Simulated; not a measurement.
# Bands by layer and vacuum level of bilayer ZrBrN, part 2 of 5

How far below the vacuum do the levels of bilayer ZrBrN lie, and where along the normal do they sit?

DFT, LDA, plane-wave PAW, default files, scalar-relativistic.

So far, gap on the k-mesh (eV): step 2 (the crystal that the slab is cut from) 1.52.

## 3. Relaxation

System of this step: ZrBrN. The cell holds 12 atoms: 4 Br, 4 Zr and 4 N. Its edges and angles: a = 3.581 Å, b = 4.116 Å, c = 29.792 Å, α = 90.0°, β = 90.0°, γ = 90.0°. It derives from ZrBrN. How the cell was made: sheets cut from a layered crystal; 2 sheets. Regions: L1, 1 atom (1 Br); L2, 1 atom (1 Zr); L3, 1 atom (1 N); mid, 2 atoms (2 Br); rest, 7 atoms (3 N, 3 Zr and 1 Br). Vacuum lies along c.

Levels and vacuum steps follow bond lengths, so the atoms are relaxed first. A dispersion term is on, which sets the spacing of the sheets. Its parameters are those fitted for PBE, a rough choice beside LDA, which binds strongly by itself.

Input file input.yaml:

```yaml
crystal:
  lattice:
    - [3.581, 0.0, 0.0]
    - [0.0, 4.116, 0.0]
    - [0.0, 0.0, 29.7917]
  atoms:
    - { symbol: Br, position: [0.5, 0.5, 0.74825203] }
    - { symbol: Zr, position: [0.0, 0.5, 0.673776421] }
    - { symbol: "N", position: [0.0, 0.0, 0.656252748] }
    - { symbol: "N", position: [0.5, 0.5, 0.635808463] }
    - { symbol: Zr, position: [0.5, 0.0, 0.618284791] }
    - { symbol: Br, position: [0.0, 0.0, 0.543809182] }
    - { symbol: Br, position: [0.5, 0.5, 0.456190818] }
    - { symbol: Zr, position: [0.0, 0.5, 0.381715209] }
    - { symbol: "N", position: [0.0, 0.0, 0.364191537] }
    - { symbol: "N", position: [0.5, 0.5, 0.343747252] }
    - { symbol: Zr, position: [0.5, 0.0, 0.326223579] }
    - { symbol: Br, position: [0.0, 0.0, 0.25174797] }
kpoints:
  mp_grid: { grid: [6, 6, 1] }
scf:
  occupations: { method: fermi_dirac, width: 0.02 }
  n_extra_bands: 11
hamiltonian:
  xc: lda
  pseudopotentials: { kind: paw }
  dispersion: d3bj
output:
  forces: true
  write_potential: true
  volumetric_format: []
relax:
  f_tol: 0.03
  max_steps: 45
  cell: { fix: [c, alpha, beta] }
```

The run is started by

```
$ dft run input.yaml --threads 4 --pin off --max-ram 12288MiB --backend cpu --events-out ev --progress --plain --runs-dir out
```

Numbers of over 12 decimals in the logs are rounded to 6 here.

What it wrote:

```text
Warning: the engine holds no damping parameters fitted to this dispersion correction and functional, so the run takes those fitted to pbe (hamiltonian.dispersion, under Limitations)
[...]
Crystal: 12 atoms, lattice volume = 439.112 Å³
Basis set: ecut = 420 eV, 8477 PW (Γ)
Bands: 59, of which v1, the nominal top of the filled ones, is band 48 counted from 1 (47 counted from 0)
Symmetry: 8 space group operations
[...]
k-points: 16 of 36
[...]
SCF iter   1: F=—  HF=-28603.746592 eV  |F-HF|=—  |Δ(HF+E_count)|=         —  Δρ=6.38e-3  dr2=2.01e-1  ethr=1.77e-3  ⟨swp⟩=9.1  Hψ=4457  notcnv=0  defer=4
[...]
SCF iter   9: F=-28603.707028 eV  HF=-28603.707028 eV  |F-HF|=5.79e-9  |Δ(HF+E_count)|=   3.99e-8  Δρ=1.20e-6  dr2=1.53e-8  ethr=1.04e-10  ⟨swp⟩=10.6  Hψ=7135  notcnv=0
SCF 1 converged in 9 iterations: F = -28603.707028 eV  dr2 = 1.53e-8
[...]
relax step   1: F+E_penalty+E_count = -28603.70702774 eV  Δ(F+E_penalty+E_count) = +0.000e0 eV  max|allowed force component| = 1.595e0 eV/Å  Δτ_max = 0.0000 Å  P = -2.844 GPa  Ω = 439.112 Å³  fix = [c, alpha, beta]  reactions: c -4.398 GPa  (9 SCF iters, dr2 threshold 1.00e-7 eV, accepted)
Crystal: 12 atoms, lattice volume = 424.306 Å³
Basis set: ecut = 420 eV, 8249 PW (Γ)
[...]
iter 1 solved again at ethr=1.67e-3 eV; its pass at ethr=3.10e-3 eV (dr2=1.60e0 eV) is discarded
[...]
SCF iter   9: F=-28604.106159 eV  HF=-28604.106160 eV  |F-HF|=3.75e-8  |Δ(HF+E_count)|=   1.46e-7  Δρ=5.51e-6  dr2=1.66e-7  ethr=1.25e-9  ⟨swp⟩=11.9  Hψ=7961  notcnv=0
SCF 2 converged in 9 iterations: F = -28604.106159 eV  dr2 = 1.66e-7
[...]
relax step   2: F+E_penalty+E_count = -28604.10615948 eV  Δ(F+E_penalty+E_count) = -3.991e-1 eV  max|allowed force component| = 1.527e0 eV/Å  Δτ_max = 0.1901 Å  P = +0.283 GPa  Ω = 424.306 Å³  energy of the carried Pulay correction = +1.115e-2 eV  fix = [c, alpha, beta]  reactions: c +1.342 GPa  (9 SCF iters, dr2 threshold 1.20e-6 eV, accepted)
Crystal: 12 atoms, lattice volume = 424.941 Å³
[...]
SCF iter   9: F=-28604.347465 eV  HF=-28604.347465 eV  |F-HF|=1.80e-9  |Δ(HF+E_count)|=   2.40e-7  Δρ=4.38e-6  dr2=1.11e-7  ethr=1.25e-9  ⟨swp⟩=12.0  Hψ=8064  notcnv=0
SCF 3 converged in 9 iterations: F = -28604.347465 eV  dr2 = 1.11e-7
relax step   3: F+E_penalty+E_count = -28604.34746531 eV  Δ(F+E_penalty+E_count) = -2.413e-1 eV  max|allowed force component| = 2.039e-1 eV/Å  Δτ_max = 0.1939 Å  P = -0.425 GPa  Ω = 424.941 Å³  energy of the carried Pulay correction = +1.066e-2 eV  fix = [c, alpha, beta]  reactions: c -0.944 GPa  (9 SCF iters, dr2 threshold 1.20e-6 eV, accepted)
[...]
relax step   4: F+E_penalty+E_count = -28604.36810962 eV  Δ(F+E_penalty+E_count) = -2.064e-2 eV  max|allowed force component| = 1.970e-1 eV/Å  Δτ_max = 0.1948 Å  P = +0.021 GPa  Ω = 425.083 Å³  energy of the carried Pulay correction = +1.055e-2 eV  fix = [c, alpha, beta]  reactions: c -0.115 GPa  (9 SCF iters, dr2 threshold 1.20e-6 eV, accepted)
[...]
relax step   5: F+E_penalty+E_count = -28604.37012578 eV  Δ(F+E_penalty+E_count) = -2.016e-3 eV  max|allowed force component| = 1.500e-1 eV/Å  Δτ_max = 0.0398 Å  P = -0.170 GPa  Ω = 427.402 Å³  energy of the carried Pulay correction = +8.787e-3 eV  fix = [c, alpha, beta]  reactions: c -0.024 GPa  (6 SCF iters, dr2 threshold 1.20e-6 eV, accepted)
[...]
relax step   6: F+E_penalty+E_count = -28604.37442491 eV  Δ(F+E_penalty+E_count) = -4.299e-3 eV  max|allowed force component| = 4.526e-3 eV/Å  Δτ_max = 0.0196 Å  P = +0.012 GPa  Ω = 425.914 Å³  energy of the carried Pulay correction = +9.920e-3 eV  fix = [c, alpha, beta]  reactions: c +0.033 GPa  (6 SCF iters, dr2 threshold 1.20e-6 eV, accepted)
[...]
SCF iter   7: F=-28604.366133 eV  HF=-28604.366133 eV  |F-HF|=5.09e-11  |Δ(HF+E_count)|=  6.91e-11  Δρ=5.94e-8  dr2=2.65e-11  ethr=1.00e-12  ⟨swp⟩=8.6  Hψ=5578  notcnv=0
SCF 7 converged in 7 iterations: F = -28604.366133 eV  dr2 = 2.65e-11
relax step   7: F+E_penalty+E_count = -28604.36613265 eV  Δ(F+E_penalty+E_count) = +8.292e-3 eV  max|allowed force component| = 5.240e-3 eV/Å  Δτ_max = 0.0000 Å  P = -0.012 GPa  Ω = 425.914 Å³  fix = [c, alpha, beta]  reactions: c +0.022 GPa  stress off target by 2.90e-2 GPa on what of the cell is left free  SCF on the basis re-selected at this cell (its energy is not comparable with the rows above)  (7 SCF iters)
basis re-selected at this cell: Δ(F+E_penalty+E_count) = +8.292e-3 eV, ΔP = -0.024 GPa vs the last step (what re-selecting the basis moved, of the pressure what is left beyond the Pulay correction that the steps carried, after the strain that the cell walked since its last selection, with what the two solves' SCF thresholds leave and, on support functions, any second-order correction that the steps lacked; it is no measure of the basis error at this ecutwfc). The dense FFT grid was sized anew with the basis: this SCF ran on 24×27×200 points, the steps before it on 24×30×200, so part of this shift can come from that change (see relax.cell in the input reference). [rest of the remark cut]
WARN: The output density's exchange-correlation potential varies sharply where the density is thin. Do not read a vacuum level from v_tot or v_xc, or from such a field of the output density. On a cell that repeats whose density bears no net charge and no dipole along the vacuum's axis use v_es (v_loc + v_h of the components); under efield.dipole_correction with no amplitude use v_es + v_field, which holds any externa [...]
SCF converged after 7 iterations
Free energy (F): -28604.366133 eV
[...]
Internal energy: -28604.366133 eV  (E = F + TS)
E sigma→0 (E₀):  -28604.366133 eV
Fermi energy:    2.040052 eV
[...]
--- Forces (eV/Å), atoms counted from 1 ---
  atom   1  Br     0.00000000     0.00000000    -0.00068856
  atom   2  Zr     0.00000000     0.00000000     0.00524038
  atom   3  N      0.00000000     0.00000000     0.00247192
  atom   4  N     -0.00000000     0.00000000     0.00248362
  atom   5  Zr     0.00000000     0.00000000    -0.00164596
  atom   6  Br     0.00000000     0.00000000     0.00151170
  atom   7  Br     0.00000000     0.00000000    -0.00151170
  atom   8  Zr     0.00000000     0.00000000     0.00164596
  atom   9  N      0.00000000     0.00000000    -0.00248362
  atom  10  N      0.00000000     0.00000000    -0.00247192
  atom  11  Zr     0.00000000     0.00000000    -0.00524038
  atom  12  Br     0.00000000     0.00000000     0.00068856
  max |Σ_I F_I| component: 4.34e-19 eV/Å
--- Stress (GPa, compression-positive) ---
       -0.029050       0.000000       0.000000
        0.000000      -0.028430       0.000000
        0.000000       0.000000       0.021569
  P = ⅓ Tr σ = -0.0120 GPa (-0.120 kbar)
--- Band table (eV; the first three rows and the last of 16) ---
  k-point 0: bands = [... 44 lower, 0.5441, 0.7268, 1.1064, 1.1670, 2.9259, 2.9261, 4.3266, 4.3655, ... 7 higher]
  k-point 1: bands = [... 44 lower, 0.3275, 0.4831, 0.8205, 0.8388, 3.6132, 3.6266, 4.2335, 4.2847, ... 7 higher]
  k-point 2: bands = [... 44 lower, 0.1390, 0.1735, 0.1836, 0.2424, 4.1414, 4.1487, 4.2141, 4.3131, ... 7 higher]
  k-point 15: bands = [... 44 lower, -0.4715, -0.4715, -0.4655, -0.4655, 4.2346, 4.2346, 4.2529, 4.2529, ... 7 higher]
--- Relaxed structure (6 steps of the walk, 6 accepted, 1 SCFs on fresh bases) ---
  F+E_penalty+E_count = -28604.36613265 eV   max|allowed force component| = 5.240e-3 eV/Å   (the final SCF, on the basis selected at the relaxed cell)
  cell:  # Å, volume = 425.9140 Å³
    - [3.541015, 0.0, 0.0]
    - [0.0, 4.037373, 0.0]
    - [0.0, 0.0, 29.7917]
  atoms:
    - { symbol: Br, position: [0.5, 0.5, 0.734427] }
    - { symbol: Zr, position: [0, 0.5, 0.665641] }
    - { symbol: N, position: [0, 0, 0.645633] }
    - { symbol: N, position: [0.5, 0.5, 0.626716] }
    - { symbol: Zr, position: [0.5, 0, 0.606736] }
    - { symbol: Br, position: [0, 0, 0.538213] }
    - { symbol: Br, position: [0.5, 0.5, 0.461787] }
    - { symbol: Zr, position: [0, 0.5, 0.393264] }
    - { symbol: N, position: [0, 0, 0.373284] }
    - { symbol: N, position: [0.5, 0.5, 0.354367] }
    - { symbol: Zr, position: [0.5, 0, 0.334359] }
    - { symbol: Br, position: [0, 0, 0.265573] }
```

Run time: 35 s. Hardware: 4 threads of Intel Xeon Platinum 8488C (Sapphire Rapids), shared host; peak memory 1.2 GiB.

Relaxation path:

```
step  energy less that of the first step (eV)  largest force component (eV/Å)  pressure (GPa)  volume (Å³)
   1                                   0.0000                          1.5954           -2.84       439.11
   2                                  -0.3991                          1.5271            0.28       424.31
   3                                  -0.6404                          0.2039           -0.42       424.94
   4                                  -0.6611                          0.1970            0.02       425.08
   5                                  -0.6631                          0.1500           -0.17       427.40
   6                                  -0.6674                          0.0045            0.01       425.91
  7*                                  -0.6591                          0.0052           -0.01       425.91
```

Relaxation steps marked * repeat the geometry before them on a plane-wave basis chosen anew for their cell, so energy and pressure can jump there.

Forces are held to the 8 operations that the run works with; a distortion that breaks them can't arise in this run.

```csv
cell as run,before,after,change
a (Å),3.581,3.541,-1.1 %
b (Å),4.116,4.037,-1.9 %
```

The atoms that moved most (Å, along periodic axes as changes of fractional coordinates times the final cell, across vacuum about the mean position):

| atom | dx | dy | dz | length |
| --- | --- | --- | --- | --- |
| Br1 | 0.000 | 0.000 | -0.412 | 0.412 |
| Br12 | 0.000 | 0.000 | 0.412 | 0.412 |
| Zr8 | 0.000 | 0.000 | 0.344 | 0.344 |
| Zr5 | 0.000 | 0.000 | -0.344 | 0.344 |
| N10 | 0.000 | 0.000 | 0.316 | 0.316 |
| N3 | 0.000 | 0.000 | -0.316 | 0.316 |
| N9 | 0.000 | 0.000 | 0.271 | 0.271 |
| N4 | 0.000 | 0.000 | -0.271 | 0.271 |

A gap read on the k-mesh alone can miss the band edges.

Numbers from this step:

| Item | Value |
| --- | --- |
| free energy | -28604.3661 eV |
| Fermi energy | 2.040 eV |
| pressure | -0.01197 GPa |
| gap on the k-mesh | 1.759 eV |
| ionisation potential, upper face | 6.479 eV |
| upper vacuum level less the lowest empty level (Kohn–Sham affinity) | 4.72 eV |
| ionisation potential, lower face | 6.479 eV |

The relaxation ends with a largest force component of 0.0052 eV/Å.

## 4. Bands by layer

The main run: bands along the zone's path, each state's share in the top and middle regions, the DOS and the planar potential.

Input file input.yaml:

```yaml
crystal:
  lattice:
    - [3.5410149202, 0.0, 0.0]
    - [0.0, 4.0373725428, 0.0]
    - [0.0, 0.0, 29.7917]
  atoms:
    - { symbol: Br, position: [0.5, 0.5, 0.7344270539] }
    - { symbol: Zr, position: [0.0, 0.5, 0.6656412905] }
    - { symbol: "N", position: [0.0, 0.0, 0.6456330937] }
    - { symbol: "N", position: [0.5, 0.5, 0.6267161728] }
    - { symbol: Zr, position: [0.5, 0.0, 0.6067361851] }
    - { symbol: Br, position: [0.0, 0.0, 0.5382130222] }
    - { symbol: Br, position: [0.5, 0.5, 0.4617869778] }
    - { symbol: Zr, position: [0.0, 0.5, 0.3932638149] }
    - { symbol: "N", position: [0.0, 0.0, 0.3732838272] }
    - { symbol: "N", position: [0.5, 0.5, 0.3543669063] }
    - { symbol: Zr, position: [0.5, 0.0, 0.3343587095] }
    - { symbol: Br, position: [0.0, 0.0, 0.2655729461] }
kpoints:
  mp_grid: { grid: [8, 6, 1] }
scf:
  occupations: { method: fermi_dirac, width: 0.02 }
  n_extra_bands: 14
hamiltonian:
  xc: lda
  pseudopotentials: { kind: paw }
output:
  forces: true
  write_potential: true
  volumetric_format: []
  efg: { contact_densities: true }
  dos:
    projected: true
    de: 0.05
    e_range: [-30, 12]
    method: { smearing: { sigma: 0.12, scheme: gaussian } }
  eigenstates:
    kpoints:
      - [0.5, 0.0, 0.0]
      - [0.45, 0.0, 0.0]
      - [0.4, 0.0, 0.0]
      - [0.35, 0.0, 0.0]
      - [0.3, 0.0, 0.0]
      - [0.25, 0.0, 0.0]
      # [... 28 more points ...]
      - [0.5, 0.125, 0.0]
      - [0.5, 0.0625, 0.0]
    e_range: [-8.0, 6.0]
    unfold:
      supercell_matrix: [[1, 0, 0], [0, 1, 0], [0, 0, 1]]
      layers:
        axis: 3
        edges: [0.131307, 0.344362, 0.42121, 0.57879, 0.655637, 0.868692]
```

What it wrote:

```text
[...]
Crystal: 12 atoms, lattice volume = 425.914 Å³
Basis set: ecut = 420 eV, 8257 PW (Γ)
Bands: 62, of which v1, the nominal top of the filled ones, is band 48 counted from 1 (47 counted from 0)
Symmetry: 8 space group operations
[...]
k-points: 20 of 48
[...]
SCF iter   1: F=—  HF=-28601.182755 eV  |F-HF|=—  |Δ(HF+E_count)|=         —  Δρ=6.49e-3  dr2=1.97e-1  ethr=1.77e-3  ⟨swp⟩=9.8  Hψ=6266  notcnv=0  defer=13
[...]
SCF iter   8: F=-28601.142794 eV  HF=-28601.142794 eV  |F-HF|=4.95e-9  |Δ(HF+E_count)|=   3.59e-7  Δρ=3.98e-6  dr2=8.46e-8  ethr=1.04e-10  ⟨swp⟩=20.6  Hψ=12178  notcnv=0
SCF 1 converged in 8 iterations: F = -28601.142794 eV  dr2 = 8.46e-8
[...]
NSCF: frozen V_eff on 36 k-points
[...]
SCF converged after 8 iterations
Free energy (F): -28601.142794 eV
[...]
Internal energy: -28601.142794 eV  (E = F + TS)
E sigma→0 (E₀):  -28601.142794 eV
Fermi energy:    2.040007 eV
[...]
--- Forces (eV/Å), atoms counted from 1 ---
  atom   1  Br     0.00000000     0.00000000     0.12587559
  atom   2  Zr     0.00000000     0.00000000     0.07147407
  atom   3  N      0.00000000     0.00000000     0.00516103
  atom   4  N     -0.00000000     0.00000000     0.01298064
  atom   5  Zr     0.00000000     0.00000000     0.01744440
  atom   6  Br     0.00000000     0.00000000    -0.02089816
  atom   7  Br     0.00000000     0.00000000     0.02089816
  atom   8  Zr     0.00000000     0.00000000    -0.01744440
  atom   9  N     -0.00000000     0.00000000    -0.01298064
  atom  10  N      0.00000000     0.00000000    -0.00516103
  atom  11  Zr     0.00000000     0.00000000    -0.07147407
  atom  12  Br     0.00000000     0.00000000    -0.12587559
  max |Σ_I F_I| component: 5.55e-17 eV/Å
[...]
atom   1  Br V_zz =    -8.716076   η = 0.4289   by run symmetry: allowed
            electrostatic potential = -4903.461833 V   contact ρ = 291864.760370 e/Å³
  atom   2  Zr V_zz =    +9.060805   η = 0.4195   by run symmetry: allowed
            electrostatic potential = -5915.969864 V   contact ρ = 488380.710538 e/Å³
  atom   3  N  V_zz =    +0.714310   η = 0.2729   by run symmetry: allowed
            electrostatic potential = -509.488780 V   contact ρ = 1391.896179 e/Å³
  atom   4  N  V_zz =    +0.721133   η = 0.3219   by run symmetry: allowed
            electrostatic potential = -509.486819 V   contact ρ = 1391.893824 e/Å³
  atom   5  Zr V_zz =    +9.039021   η = 0.4083   by run symmetry: allowed
            electrostatic potential = -5915.986383 V   contact ρ = 488380.716651 e/Å³
  atom   6  Br V_zz =    -8.290362   η = 0.4952   by run symmetry: allowed
            electrostatic potential = -4903.415510 V   contact ρ = 291866.063661 e/Å³
  atom   7  Br V_zz =    -8.290362   η = 0.4952   by run symmetry: allowed
            electrostatic potential = -4903.415510 V   contact ρ = 291866.063661 e/Å³
  atom   8  Zr V_zz =    +9.039021   η = 0.4083   by run symmetry: allowed
            electrostatic potential = -5915.986383 V   contact ρ = 488380.716651 e/Å³
  atom   9  N  V_zz =    +0.721133   η = 0.3219   by run symmetry: allowed
            electrostatic potential = -509.486819 V   contact ρ = 1391.893824 e/Å³
  atom  10  N  V_zz =    +0.714310   η = 0.2729   by run symmetry: allowed
            electrostatic potential = -509.488780 V   contact ρ = 1391.896179 e/Å³
  atom  11  Zr V_zz =    +9.060805   η = 0.4195   by run symmetry: allowed
            electrostatic potential = -5915.969864 V   contact ρ = 488380.710538 e/Å³
  atom  12  Br V_zz =    -8.716076   η = 0.4289   by run symmetry: allowed
            electrostatic potential = -4903.461833 V   contact ρ = 291864.760370 e/Å³
--- Band table (eV; the first three rows and the last of 20) ---
  k-point 0: bands = [... 44 lower, 0.5433, 0.7261, 1.1059, 1.1666, 2.9262, 2.9265, 4.3268, 4.3658, ... 10 higher]
  k-point 1: bands = [... 44 lower, 0.3267, 0.4824, 0.8201, 0.8384, 3.6135, 3.6269, 4.2338, 4.2850, ... 10 higher]
  k-point 2: bands = [... 44 lower, 0.1380, 0.1730, 0.1826, 0.2415, 4.1416, 4.1490, 4.2143, 4.3132, ... 10 higher]
  k-point 19: bands = [... 44 lower, -0.4721, -0.4721, -0.4657, -0.4657, 4.2347, 4.2347, 4.2531, 4.2531, ... 10 higher]
```

It took 18 s on 4 threads; peak memory 1.3 GiB.

Numbers from this step:

- free energy: -28601.1428 eV
- gap on the k-mesh: 1.760 eV
- upper vacuum level less the lowest empty level (Kohn–Sham affinity): 4.720 eV

(Part 2 of 5 ends here.)

[Logs are printed without paths, hosts, clocks, repeated set-up lines and the standing remarks that a program may print on its own settings, such as how far it seeks lower states.]

[Hosts, paths, dates, database ids (printed as entryN), source tags and the programs' standing remarks are cut or masked in the printed files.]

[Maps of the electrostatic potential energy from the program leave out the sawtooth potential of an applied field or a dipole correction, so their vacuum need not be flat; work functions include it.]
